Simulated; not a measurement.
# Sharvin conductance of La (P6_3/mmc), part 2 of 2

Is La (P6_3/mmc) a good ballistic conductor along one low-index direction?

unnamed code; plane-wave DFT, PBEsol, PAW files; ballistic transport by layer matching (Landauer), zero bias.

So far, lead conductance per cell (G₀): step 3 (current along the normal of (001)) 1.04.

**5. Current along the normal of (001), with changed settings**

The run is repeated with changed settings as a check of sensitivity.

This step: plane-wave DFT, PBEsol, PAW files; ballistic transport by layer matching (Landauer), zero bias; changed: hamiltonian.pseudopotentials = {"kind": "nc"}, hamiltonian.dispersion = "d3bjatm", basis.ecutwfc = "200 eV".

input.yaml reads:

```yaml
crystal:
  lattice:
    - [3.77, 0.0, 0.0]
    - [-1.885, 3.2649157723, 0.0]
    - [0.0, 0.0, 12.159]
  atoms:
    - { symbol: La, position: [0.0, 0.0, 0.0] }
    - { symbol: La, position: [0.3333333333, 0.6666666667, 0.25] }
    - { symbol: La, position: [0.0, 0.0, 0.5] }
    - { symbol: La, position: [0.6666666667, 0.3333333333, 0.75] }
hamiltonian:
  xc: pbesol
  pseudopotentials: { kind: nc }
  dispersion: d3bjatm
scf:
  occupations: { method: methfessel_paxton, width: 0.1 }
kpoints:
  mp_grid: { grid: [12, 12, 4] }
output:
  transmission:
    leads: [[0, 0]]
    kmesh: [26, 26]
    e_range: [-0.27, 0.27]
    de: 0.036
basis:
  ecutwfc: "200 eV"
```

Started as:

```bash
$ dft run input.yaml --threads 2 --pin off --max-ram 4096MiB --backend cpu --events-out ev --progress --plain --runs-dir out
```

Numbers of over 12 decimals in the logs are rounded to 6 here.

The log of the run:

```text
Warning: basis.ecutwfc = 200 eV is below the records' recommended 1496.626244 eV, and the density's cutoff is lower with it unless basis.ecutrho_ratio is high enough to keep the records' density cutoff: compare with a run at a higher cutoff
[...]
Crystal: 4 atoms, lattice volume = 149.662 Å³
Basis set: ecut = 200 eV, 983 PW (Γ)
Bands: 27, of which v1, the nominal top of the filled ones, is band 22 counted from 1 (21 counted from 0)
Symmetry: 24 space group operations
[...]
k-points: 57 of 576
[...]
SCF iter   1: F=—  HF=-3796.842537 eV  |F-HF|=—  |Δ(HF+E_count)|=         —  Δρ=5.79e-2  dr2=2.23e0  ethr=3.10e-3  ⟨swp⟩=4.5  Hψ=5428  notcnv=0
[...]
SCF iter   6: F=-3796.128511 eV  HF=-3796.128511 eV  |F-HF|=2.03e-8  |Δ(HF+E_count)|=   3.83e-7  S|Δr|=    0.00e0  Δρ=5.78e-6  dr2=3.60e-8  ethr=2.27e-10  ⟨swp⟩=6.1  Hψ=5264  notcnv=0
SCF 1 converged in 6 iterations: F = -3796.128511 eV  dr2 = 3.60e-8
transmission: 147 of 1470 steps passed
transmission: 294 of 1470 steps passed
[...]
transmission: 1470 of 1470 steps passed
SCF converged after 6 iterations
[...]
Free energy (F): -3796.128511 eV
[...]
Internal energy: -3796.127668 eV  (E = F + TS)
E sigma→0 (E₀):  -3796.128300 eV
Entropy (-TS):   -0.000843 eV (-0.211 meV/atom)
Fermi energy:    11.169294 eV
[...]
--- Band table (eV; the first three rows and the last of 57) ---
  k-point 0: bands = [... 18 lower, 9.2934, 9.2996, 11.8738, 11.9420, 12.1118, 12.1118, 12.1829, 12.1829, ... 1 higher]
  k-point 1: bands = [... 18 lower, 9.3131, 9.4221, 11.8424, 12.1541, 12.1541, 12.2251, 12.2251, 12.2740, ... 1 higher]
  k-point 2: bands = [... 18 lower, 9.3859, 9.3859, 12.0378, 12.0378, 12.2473, 12.2473, 12.2473, 12.2473, ... 1 higher]
  k-point 56: bands = [... 18 lower, 10.7048, 10.7048, 11.0930, 11.0930, 11.1158, 11.1158, 12.1510, 12.1510, ... 1 higher]
--- Transmission ---
  basis      : 55 plane waves across, 21 finite elements along
  points     : 70, standing for a mesh of 26 x 26
[...]
crystal 0  : La4, at the sites [0, 0], period 12.1590 Å: whole cells are its period
[...]
filled         : 89.2 meV over the level at which it is neutral
    channels       : 1.247041e0 a spin
[...]
slowest decay  : 0.0817 /Å at (0.1154, 0.0000)
```

The job ended after 2.7 min (2 threads of Arm Neoverse N1, shared host; peak memory 0.28 GiB; 3 min of CPU time).

Residual by cycle:

cycle, log10 residual and a bar from the least value:
```
        1        0.3 ##############################
        2       -0.2 ############################
        3       -2.9 ##################
        4       -4.1 #############
        5       -5.8 ######
        6       -7.4
```

The run finished with changed settings (hamiltonian.pseudopotentials = {"kind": "nc"}, hamiltonian.dispersion = "d3bjatm" and basis.ecutwfc = "200 eV"); it serves as a test.

The two runs compared:

```tsv
quantity	this run	sound run	difference
Fermi energy (eV)	11.169	10.826	0.344
ballistic conductance of the lead (S/m²)	7.460e14	6.528e14	9.3e13
lead conductance per cell (G₀)	1.1851	1.0370	0.148
```

One result that differs is the ballistic conductance of the lead, 7.5e14 S/m² against 6.5e14 S/m².

**6. Current along the normal of (001), with changed settings (run 2)**

The same run once more with an input made wrong on purpose.

This step: plane-wave DFT, PBEsol, PAW files; ballistic transport by layer matching (Landauer), zero bias; changed: output.transmission.de = 0.2, output.transmission.e_range = [-2, 2], scf.max_iter = 80.

input.yaml, the sections that differ from step 5:

```yaml
hamiltonian:
  xc: pbesol
scf:
  occupations: { method: methfessel_paxton, width: 0.1 }
  max_iter: 80
output:
  transmission: { leads: [[0, 0]], kmesh: [26, 26], e_range: [-2, 2], de: 0.2 }
# crystal, kpoints: as in step 5
# basis: removed
```

The log of the run:

```text
[...]
Crystal: 4 atoms, lattice volume = 149.662 Å³
Basis set: ecut = 420 eV, 2933 PW (Γ)
Bands: 27, of which v1, the nominal top of the filled ones, is band 22 counted from 1 (21 counted from 0)
Symmetry: 24 space group operations
[...]
k-points: 57 of 576
[...]
SCF iter   1: F=—  HF=-24645.004365 eV  |F-HF|=—  |Δ(HF+E_count)|=         —  Δρ=3.60e-3  dr2=1.97e-2  ethr=1.77e-3  ⟨swp⟩=6.8  Hψ=7807  notcnv=0
[...]
SCF iter   7: F=-24645.001621 eV  HF=-24645.001621 eV  |F-HF|=2.55e-10  |Δ(HF+E_count)|=   1.55e-8  S|Δr|=    0.00e0  Δρ=1.74e-6  dr2=4.77e-9  ethr=2.27e-10  ⟨swp⟩=8.8  Hψ=5163  notcnv=0
SCF 1 converged in 7 iterations: F = -24645.001621 eV  dr2 = 4.77e-9
[...]
transmission: 119 of 1190 steps passed
transmission: 238 of 1190 steps passed
[...]
transmission: 1190 of 1190 steps passed
SCF converged after 7 iterations
[...]
Free energy (F): -24645.001621 eV
[...]
Internal energy: -24645.000289 eV  (E = F + TS)
E sigma→0 (E₀):  -24645.001288 eV
Entropy (-TS):   -0.001331 eV (-0.333 meV/atom)
Fermi energy:    10.825571 eV
[...]
--- Band table (eV; the first three rows and the last of 57) ---
  k-point 0: bands = [... 18 lower, 8.8912, 9.0457, 11.2894, 11.4105, 12.0135, 12.0270, 12.0570, 12.0570, ... 1 higher]
  k-point 1: bands = [... 18 lower, 9.0671, 9.0931, 11.3586, 11.6280, 11.8148, 12.0741, 12.0741, 12.1386, ... 1 higher]
  k-point 2: bands = [... 18 lower, 9.1092, 9.1092, 11.5691, 11.5691, 11.9795, 11.9795, 12.1124, 12.1124, ... 1 higher]
  k-point 56: bands = [... 18 lower, 10.4391, 10.4391, 10.7892, 10.7892, 10.7927, 10.7927, 11.6657, 11.6657, ... 1 higher]
--- Transmission ---
  basis      : 109 plane waves across, 17 finite elements along
  points     : 70, standing for a mesh of 26 x 26
[...]
crystal 0  : La4, at the sites [0, 0], period 12.1590 Å: whole cells are its period
[...]
channels       : 1.087278e0 a spin
    conductance    : none, the energies end too early or step too widely for 300 K: set another output.transmission.e_range or a lower de, or, where they end at an eighth of basis.ecutwfc, a higher one
    slowest decay  : 0.0070 /Å at (0.2308, 0.0385)
```

The job ended after 7.3 min (2 threads; peak memory 0.49 GiB; 10 min of CPU time).

Residual by cycle:

cycle, log10 residual and a bar from the least value:
```
        1       -1.7 ##############################
        2       -2.1 ############################
        3       -3.6 #####################
        4       -4.6 #################
        5       -5.9 ###########
        6       -6.8 #######
        7       -8.3
```

The run finished. A setting was moved off its sound value on purpose, so it serves as a test and not as the result.

The fault put into the input: an energy step too wide for a conductance (output.transmission.de = 0.2 and output.transmission.e_range = [-2, 2]).

**7. Outcome**

```
Sharvin conductance along the normal of (001) : 6.5e14 S/m²
DOS at the Fermi level per atom               : 1.84 states/eV an atom
r.m.s. Fermi speed                            : 3.3e5 m/s
resistivity × relaxation time                 : 3.4e-21 Ω m s
```

What this shows: La (P6_3/mmc) conducts ballistically at 0.65×10¹⁵ S/m² along the one direction obtained, below copper's free-electron value, G0 k_F²/4π = 1.14×10¹⁵ S/m² for k_F = 1.36 Å⁻¹. One direction alone gave a result, so an average ρλ isn't obtained. The principal plasma energies differ by 16 %, so the anisotropy is mild. A ballistic conductance counts channels; it says nothing of how often electrons scatter.

[Logs are printed without paths, hosts, clocks, repeated set-up lines and the standing remarks that a program may print on its own settings, such as how far it seeks lower states.]

[Hosts, paths, dates, database ids (printed as entryN), source tags and the programs' standing remarks are cut or masked in the printed files.]
